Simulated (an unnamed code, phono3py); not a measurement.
# Scattering channels in CdS (Greenockite, P6_3mc), one at a time, part 3 of 6

The second- and third-order constants of CdS (Greenockite) come from an earlier supercell run; what does phono3py make of them?

Experimental results on record:
- thermal conductivity 16 W/m/K near room temperature (given in “Combining the AFLOW GIBBS and Elastic Libraries to efficiently and robustly screen thermo-mechanical properties of solids”, 2017, arXiv:1611.05714)

The unnamed code and phono3py 4.10.0; DFT LDA, scalar-relativistic, plane waves, PAW (the session's first sound run).

So far, κ at 300 K (W/m/K): step 3 (relaxation-time solution) 15.3; step 8 (q-mesh of the transport sums 9×9×5) 14.9; step 9 (q-mesh of the transport sums 13×13×7) 15.3; step 10 (q-mesh of the transport sums 17×17×9) 15.3; step 11 (q-mesh of the transport sums 21×21×11) 15.4.

The database entry behind the starting cell differs from other determinations of this structure, so it need not match the best structure at room temperature.

**13. Boundary scattering, third order supercell 3×3×2, supercell 3×3×2**

A boundary term v/L is added to each rate, a simple model of grains or a thin sample.

This step: DFT LDA, scalar-relativistic, plane waves, PAW; phono3py on the unnamed code's force constants (phono3py 4.10.0).

Contents of phono3py.yaml:

```yaml
phono3py:
  version: "4.10.0"
  frequency_unit_conversion_factor: 15.633302
  symmetry_tolerance: 1.00000e-05

physical_unit:
  atomic_mass: "AMU"
  length: "angstrom"

space_group:
  type: "P6_3mc"
  number: 186
  Hall_symbol: "P 6c -2c"

primitive_matrix:
- [  1.000000000000000,  0.000000000000000,  0.000000000000000 ]
- [  0.000000000000000,  1.000000000000000,  0.000000000000000 ]
- [  0.000000000000000,  0.000000000000000,  1.000000000000000 ]

supercell_matrix:
- [   3,   0,   0 ]
- [   0,   3,   0 ]
- [   0,   0,   2 ]

# [primitive_cell block left out]
unit_cell:
  lattice:
  - [     4.073534191328695,     0.000000000028867,     0.000000000000000 ] # a
  - [    -2.036767095689348,     3.527784092860716,     0.000000000000000 ] # b
  - [     0.000000000000000,     0.000000000000000,     6.638253533600000 ] # c
  points:
  - symbol: Cd # 1
    coordinates: [  0.333333333333333,  0.666666666666667, -0.000535713900000 ]
    mass: 112.414000
    reduced_to: 1
  - symbol: Cd # 2
    coordinates: [  0.666666666666667,  0.333333333333333,  0.499464286100000 ]
    mass: 112.414000
    reduced_to: 2
  - symbol: S # 3
    coordinates: [  0.333333333333333,  0.666666666666667,  0.375535713900000 ]
    mass: 32.060000
    reduced_to: 3
  - symbol: S # 4
    coordinates: [  0.666666666666667,  0.333333333333333,  0.875535713900000 ]
    mass: 32.060000
    reduced_to: 4

# [supercell block left out]
phonon_supercell_matrix:
- [   3,   0,   0 ]
- [   0,   3,   0 ]
- [   0,   0,   2 ]

# [phonon_primitive_cell block left out]
# [phonon_supercell block left out]
nac:
  born_effective_charge:
  - # 1 (Cd)
    - [  2.063297721411953,  0.000000000000000,  0.000000000000000 ]
    - [  0.000000000000000,  2.063297721411953,  0.000000000000000 ]
    - [  0.000000000000000,  0.000000000000000,  2.162156918734075 ]
  - # 2 (Cd)
    - [  2.063297721411953,  0.000000000000000,  0.000000000000000 ]
    - [  0.000000000000000,  2.063297721411953,  0.000000000000000 ]
    - [  0.000000000000000,  0.000000000000000,  2.162156918734075 ]
  - # 3 (S)
    - [ -2.063297721411953,  0.000000000000000,  0.000000000000000 ]
    - [  0.000000000000000, -2.063297721411953,  0.000000000000000 ]
    - [  0.000000000000000,  0.000000000000000, -2.162156918734075 ]
  - # 4 (S)
    - [ -2.063297721411952,  0.000000000000000,  0.000000000000000 ]
    - [  0.000000000000000, -2.063297721411953,  0.000000000000000 ]
    - [  0.000000000000000,  0.000000000000000, -2.162156918734075 ]
  dielectric_constant:
    - [  6.408475421511072,  0.000000000000000,  0.000000000000000 ]
    - [  0.000000000000000,  6.408475421511071,  0.000000000000000 ]
    - [  0.000000000000000,  0.000000000000000,  6.515852874216041 ]
  unit_conversion_factor: 14.399645
```

Started as:

```console
> phono3py phono3py.yaml --mesh 15 15 7 --br --isotope --boundary-mfp 0.03 --ts 100 150 200 300 400 500 600 800
```

Standard output:

```text
[banner, memory and clock lines left out]
Rust backend (phonors) using rayon (8 threads).
Running in phono3py.load mode.
Spglib version 2.8.0
----------------------------- General settings -----------------------------
Run mode: conductivity-RTA
HDF5 data compression filter: gzip
Crystal structure was read from "phono3py.yaml".
Supercell (dim): [3 3 2]
Phonon supercell (dim-fc2): [3 3 2]
Primitive matrix:
  [1. 0. 0.]
  [0. 1. 0.]
  [0. 0. 1.]
Spacegroup: P6_3mc (186)
Use -v option to watch primitive cell, unit cell, and supercell structures.
NAC parameters were read from "phono3py.yaml".
fc3 was read from "fc3.hdf5".
fc2 was read from "fc2.hdf5".
----------------------------- Force constants ------------------------------
Max drift of fc3: 0.00040000 (xxz) 0.00040000 (xxz) 0.00040000 (xzx)
Max drift of fc2: -0.00050000 (zy) -0.00050000 (zy)
--------------------------- Calculation settings ---------------------------
Non-analytical term correction (NAC): True
NAC unit conversion factor:  14.39964
BZ integration: Tetrahedron-method
Temperature:  100.0  150.0  200.0  300.0  400.0 ... 800.0
Cutoff frequency: 0.01
Mesh sampling: [ 15 15 7 ]
Generating grid system ... [ 15 15 7 ]
fc3-r2q-transformation over three atoms: True
--------------------------- Phonon calculations ----------------------------
  PRB 50, 13035(R) (1994), PRB 55, 10355 (1997)
  G-cutoff distance: 0.91, Number of G-points: 313, Lambda: 0.24
Running harmonic phonon calculations...
-------------------- Lattice thermal conductivity (RTA) --------------------
Running heat capacity calculations...
Running velocity calculations...
Running isotope scattering calculations with tetrahedron method...
======================= Grid point 0 (1/108) =======================
q-point: ( 0.00  0.00  0.00)
Boundary mean free path (micrometer): 0.03000
Mass variance parameters: 2.72e-04 2.72e-04 1.65e-04 1.65e-04
Number of triplets: 108
Frequency     group velocity (x, y, z)     |gv|
  -0.023   (   0.000    0.000    0.000)    0.000
  -0.023   (   0.000    0.000    0.000)    0.000
  -0.000   (   0.000    0.000    0.000)    0.000
   1.259   (   0.000    0.000    0.000)    0.000
   1.259   (   0.000    0.000   -0.000)    0.000
   4.106   (   0.000   -0.000   -0.000)    0.000
   7.218   (   0.000    0.000    0.000)    0.000
   7.428   (   0.000    0.000   -0.000)    0.000
   7.428   (   0.000    0.000   -0.000)    0.000
   7.819   (   0.000    0.000   -0.000)    0.000
   7.819   (   0.000   -0.000   -0.000)    0.000
   9.202   (   0.000    0.000    0.000)    0.000
======================= Grid point 1 (2/108) =======================
q-point: ( 0.07  0.00  0.00)
Boundary mean free path (micrometer): 0.03000
Mass variance parameters: 2.72e-04 2.72e-04 1.65e-04 1.65e-04
Number of triplets: 256
Frequency     group velocity (x, y, z)     |gv|
   0.256   (  11.776    6.799    0.000)   13.597
   0.290   (  18.119   10.461    0.000)   20.923
   0.783   (  33.812   19.521    0.000)   39.043
   1.259   (   0.178    0.103    0.000)    0.206
[...]
[105 grid points left out]
======================= Grid point 805 (108/108) =======================
q-point: ( 0.33  0.33  0.43)
Boundary mean free path (micrometer): 0.03000
Mass variance parameters: 2.72e-04 2.72e-04 1.65e-04 1.65e-04
Number of triplets: 165
Frequency     group velocity (x, y, z)     |gv|
[...]
4.235   (  -0.533   -0.923    2.118)    2.371
   4.235   (   0.533    0.924    2.118)    2.372
   8.147   (  -0.420   -0.727   -1.301)    1.548
   8.147   (   0.420    0.727   -1.301)    1.548
   8.735   (  -0.409   -0.709   -0.009)    0.819
   8.735   (   0.410    0.710   -0.008)    0.819
   8.916   (  -0.000   -0.000    6.476)    6.476
   9.053   (  -0.000   -0.000   -6.016)    6.016
=================== End of collection of collisions ===================
----------- Thermal conductivity (W/m-k) with tetrahedron method -----------
#  T(K)        xx         yy         zz         yz         xz         xy
  100.0       5.686      5.686      6.042     -0.000     -0.000      0.000
  150.0       5.523      5.523      5.762     -0.000     -0.000      0.000
  200.0       5.202      5.202      5.372     -0.000     -0.000      0.000
  300.0       4.581      4.581      4.683     -0.000     -0.000      0.000
  400.0       4.083      4.083      4.153     -0.000     -0.000      0.000
  500.0       3.690      3.690      3.741     -0.000     -0.000      0.000
  600.0       3.372      3.372      3.412     -0.000     -0.000      0.000
  800.0       2.888      2.888      2.915     -0.000     -0.000      0.000

Thermal conductivity related properties were written into
"kappa-m15157.hdf5".
Summary of calculation was written in "phono3py.yaml".
```

It took 13 s on 8 threads of Arm Neoverse V1, shared host; peak memory 0.09 GiB.

This step gave:

| Quantity | Value |
| --- | --- |
| κ at 300 K | 4.615 W/m/K |
| κ xx, yy, zz at 300 K | 4.581, 4.581, 4.683 W/m/K |

W/m/K. Kappa, by row:

```
T (K)     xx     yy     zz  yz  xz  xy
  100  5.686  5.686  6.042   0   0   0
  150  5.523  5.523  5.762   0   0   0
  200  5.202  5.202  5.372   0   0   0
  300  4.581  4.581  4.683   0   0   0
  400  4.083  4.083  4.153   0   0   0
  500   3.69   3.69  3.741   0   0   0
  600  3.372  3.372  3.412   0   0   0
  800  2.888  2.888  2.915   0   0   0
```

κ at 300 K goes from 15.3 in the base run to 4.62 W/(m K).

**14. Boundary scattering, third order supercell 3×3×2, supercell 3×3×2 (run 2)**

A boundary term v/L is added to each rate, a simple model of grains or a thin sample.

phono3py.yaml is that of step 13.

Started as:

```console
> phono3py phono3py.yaml --mesh 15 15 7 --br --isotope --boundary-mfp 0.3 --ts 100 150 200 300 400 500 600 800
```

Standard output:

```text
[banner, memory and clock lines left out]
Rust backend (phonors) using rayon (8 threads).
Running in phono3py.load mode.
Spglib version 2.8.0
----------------------------- General settings -----------------------------
Run mode: conductivity-RTA
HDF5 data compression filter: gzip
Crystal structure was read from "phono3py.yaml".
Supercell (dim): [3 3 2]
Phonon supercell (dim-fc2): [3 3 2]
Primitive matrix:
  [1. 0. 0.]
  [0. 1. 0.]
  [0. 0. 1.]
Spacegroup: P6_3mc (186)
Use -v option to watch primitive cell, unit cell, and supercell structures.
[...]
----------- Thermal conductivity (W/m-k) with tetrahedron method -----------
#  T(K)        xx         yy         zz         yz         xz         xy
  100.0      20.954     20.954     21.962     -0.000     -0.000      0.000
  150.0      17.077     17.077     17.739     -0.000     -0.000      0.000
  200.0      14.332     14.332     14.803     -0.000     -0.000      0.000
[...]
600.0       6.420      6.420      6.546     -0.000     -0.000      0.000
  800.0       5.068      5.068      5.156     -0.000     -0.000      0.000

Thermal conductivity related properties were written into
"kappa-m15157.hdf5".
Summary of calculation was written in "phono3py.yaml".
```

The job ended after 14 s (8 threads; peak memory 0.09 GiB).

This step gave:

| Item | Value |
| --- | --- |
| κ at 300 K | 10.98 W/m/K |
| κ xx, yy, zz at 300 K | 10.88, 10.88, 11.17 W/m/K |

κ at 300 K goes from 15.3 in the base run to 11.0 W/(m K).

**15. Direct solution of the linearised equation, third order supercell 3×3×2, supercell 3×3×2**

Solving the linearised equation directly keeps the heat that normal processes pass on between modes; it is dearer, so the mesh may be smaller.

phono3py.yaml is that of step 14.

Started as:

```console
> phono3py phono3py.yaml --mesh 15 15 7 --lbte --isotope --ts 100 300 600
```

Standard output:

```text
[banner, memory and clock lines left out]
Rust backend (phonors) using rayon (8 threads).
Running in phono3py.load mode.
Spglib version 2.8.0
----------------------------- General settings -----------------------------
Run mode: conductivity-LBTE
HDF5 data compression filter: gzip
Crystal structure was read from "phono3py.yaml".
Supercell (dim): [3 3 2]
Phonon supercell (dim-fc2): [3 3 2]
Primitive matrix:
  [1. 0. 0.]
  [0. 1. 0.]
  [0. 0. 1.]
Spacegroup: P6_3mc (186)
Use -v option to watch primitive cell, unit cell, and supercell structures.
NAC parameters were read from "phono3py.yaml".
fc3 was read from "fc3.hdf5".
fc2 was read from "fc2.hdf5".
----------------------------- Force constants ------------------------------
Max drift of fc3: 0.00040000 (xxz) 0.00040000 (xxz) 0.00040000 (xzx)
Max drift of fc2: -0.00050000 (zy) -0.00050000 (zy)
--------------------------- Calculation settings ---------------------------
Non-analytical term correction (NAC): True
NAC unit conversion factor:  14.39964
BZ integration: Tetrahedron-method
Temperatures: 100.0  300.0  600.0
Cutoff frequency: 0.01
Mesh sampling: [ 15 15 7 ]
Generating grid system ... [ 15 15 7 ]
fc3-r2q-transformation over three atoms: True
--------------------------- Phonon calculations ----------------------------
  PRB 50, 13035(R) (1994), PRB 55, 10355 (1997)
  G-cutoff distance: 0.91, Number of G-points: 313, Lambda: 0.24
Running harmonic phonon calculations...
------------------- Lattice thermal conductivity (LBTE) -------------------
Running heat capacity calculations...
Running velocity calculations...
Running isotope scattering calculations with tetrahedron method...
======================= Grid point 0 (1/108) =======================
q-point: ( 0.00  0.00  0.00)
Boundary mean free path (millimeter): 1000.000
Mass variance parameters: 2.72e-04 2.72e-04 1.65e-04 1.65e-04
Number of triplets: 108
Frequency     group velocity (x, y, z)     |gv|
  -0.023   (   0.000    0.000    0.000)    0.000
  -0.023   (   0.000    0.000    0.000)    0.000
  -0.000   (   0.000    0.000    0.000)    0.000
   1.259   (   0.000    0.000    0.000)    0.000
   1.259   (   0.000    0.000   -0.000)    0.000
   4.106   (   0.000   -0.000   -0.000)    0.000
   7.218   (   0.000    0.000    0.000)    0.000
   7.428   (   0.000    0.000   -0.000)    0.000
   7.428   (   0.000    0.000   -0.000)    0.000
   7.819   (   0.000    0.000   -0.000)    0.000
   7.819   (   0.000   -0.000   -0.000)    0.000
   9.202   (   0.000    0.000    0.000)    0.000
======================= Grid point 1 (2/108) =======================
q-point: ( 0.07  0.00  0.00)
Boundary mean free path (millimeter): 1000.000
Mass variance parameters: 2.72e-04 2.72e-04 1.65e-04 1.65e-04
Number of triplets: 256
Frequency     group velocity (x, y, z)     |gv|
   0.256   (  11.776    6.799    0.000)   13.597
   0.290   (  18.119   10.461    0.000)   20.923
   0.783   (  33.812   19.521    0.000)   39.043
   1.259   (   0.178    0.103    0.000)    0.206
[...]
[105 grid points left out]
======================= Grid point 805 (108/108) =======================
q-point: ( 0.33  0.33  0.43)
Boundary mean free path (millimeter): 1000.000
Mass variance parameters: 2.72e-04 2.72e-04 1.65e-04 1.65e-04
Number of triplets: 165
Frequency     group velocity (x, y, z)     |gv|
[...]
4.235   (  -0.533   -0.923    2.118)    2.371
   4.235   (   0.533    0.924    2.118)    2.372
   8.147   (  -0.420   -0.727   -1.301)    1.548
   8.147   (   0.420    0.727   -1.301)    1.548
   8.735   (  -0.409   -0.709   -0.009)    0.819
   8.735   (   0.410    0.710   -0.008)    0.819
   8.916   (  -0.000   -0.000    6.476)    6.476
   9.053   (  -0.000   -0.000   -6.016)    6.016
=================== End of collection of collisions ===================
- Collision matrix shape (1, 3, 108, 12, 3, 108, 12, 3)
- Averaging collision matrix elements by phonon degeneracy [0.068s]
- Making collision matrix symmetric (Rust) [0.008s]
Diagonalize by scipy.linalg.lapack.dsyev sum=2.0e+01 d=-3.6e-15 [58.449s]
Pinv by ignoring 1158/3888 dims under abs(eig)<1.0e-08 (np.dot) [0.011s]
----------- Thermal conductivity (W/m-k) with tetrahedron method -----------
#  T(K)        xx         yy         zz         yz         xz         xy
  100.0      52.181     52.181     54.260      0.000     -0.000      0.000
  (RTA)      45.960     45.960     50.751     -0.000     -0.000      0.000
Diagonalize by scipy.linalg.lapack.dsyev sum=4.2e+01 d=-7.1e-15 [60.177s]
Pinv by ignoring 1158/3888 dims under abs(eig)<1.0e-08 (np.dot) [0.012s]
#  T(K)        xx         yy         zz         yz         xz         xy
  300.0      17.667     17.667     16.670     -0.000     -0.000      0.000
  (RTA)      15.182     15.182     15.681     -0.000     -0.000      0.000
Diagonalize by scipy.linalg.lapack.dsyev sum=7.5e+01 d=0.0e+00 [66.865s]
Pinv by ignoring 1158/3888 dims under abs(eig)<1.0e-08 (np.dot) [0.011s]
#  T(K)        xx         yy         zz         yz         xz         xy
  600.0       9.274      9.274      8.488     -0.000     -0.000      0.000
  (RTA)       7.840      7.840      7.980      0.000     -0.000      0.000
Thermal conductivity related properties were written into
"kappa-m15157.hdf5".
Eigenvalues of collision matrix were written into "coleigs-m15157.hdf5"
Summary of calculation was written in "phono3py.yaml".
```

Run time: 3.4 min. Hardware: 8 threads; peak memory 0.51 GiB.

Numbers from this step:

| Property | Result |
| --- | --- |
| κ at 300 K | 17.33 W/m/K |
| κ xx, yy, zz at 300 K | 17.67, 17.67, 16.67 W/m/K |

W/m/K. Kappa, by row:

```
T (K)     xx     yy     zz  yz  xz  xy  RTA mean
  100  52.18  52.18  54.26   0   0   0     47.56
  300  17.67  17.67  16.67   0   0   0     15.35
  600  9.274  9.274  8.488   0   0   0     7.887
```

κ at 300 K goes from 15.3 in the base run to 17.3 W/(m K).

[end of part 3 of 6]

[Long decimals in the printed logs are rounded to 6 places.]

[Logs are printed without paths, hosts, clocks, repeated set-up lines and the standing remarks that a program may print on its own settings, such as how far it seeks lower states.]

[Hosts, paths, dates, database ids (printed as entryN), source tags and the programs' standing remarks are cut or masked in the printed files.]

[Where the starting crystal was built by hand or by swapping elements, it need not be the compound's stable phase.]

[A step with changed settings may run another functional than the one named; its input shows which.]

[Pressures of single members of a volume series are the stress at the run's cutoff; with an incomplete basis they can lie off −dE/dV of the same runs, and they are not shown converged.]
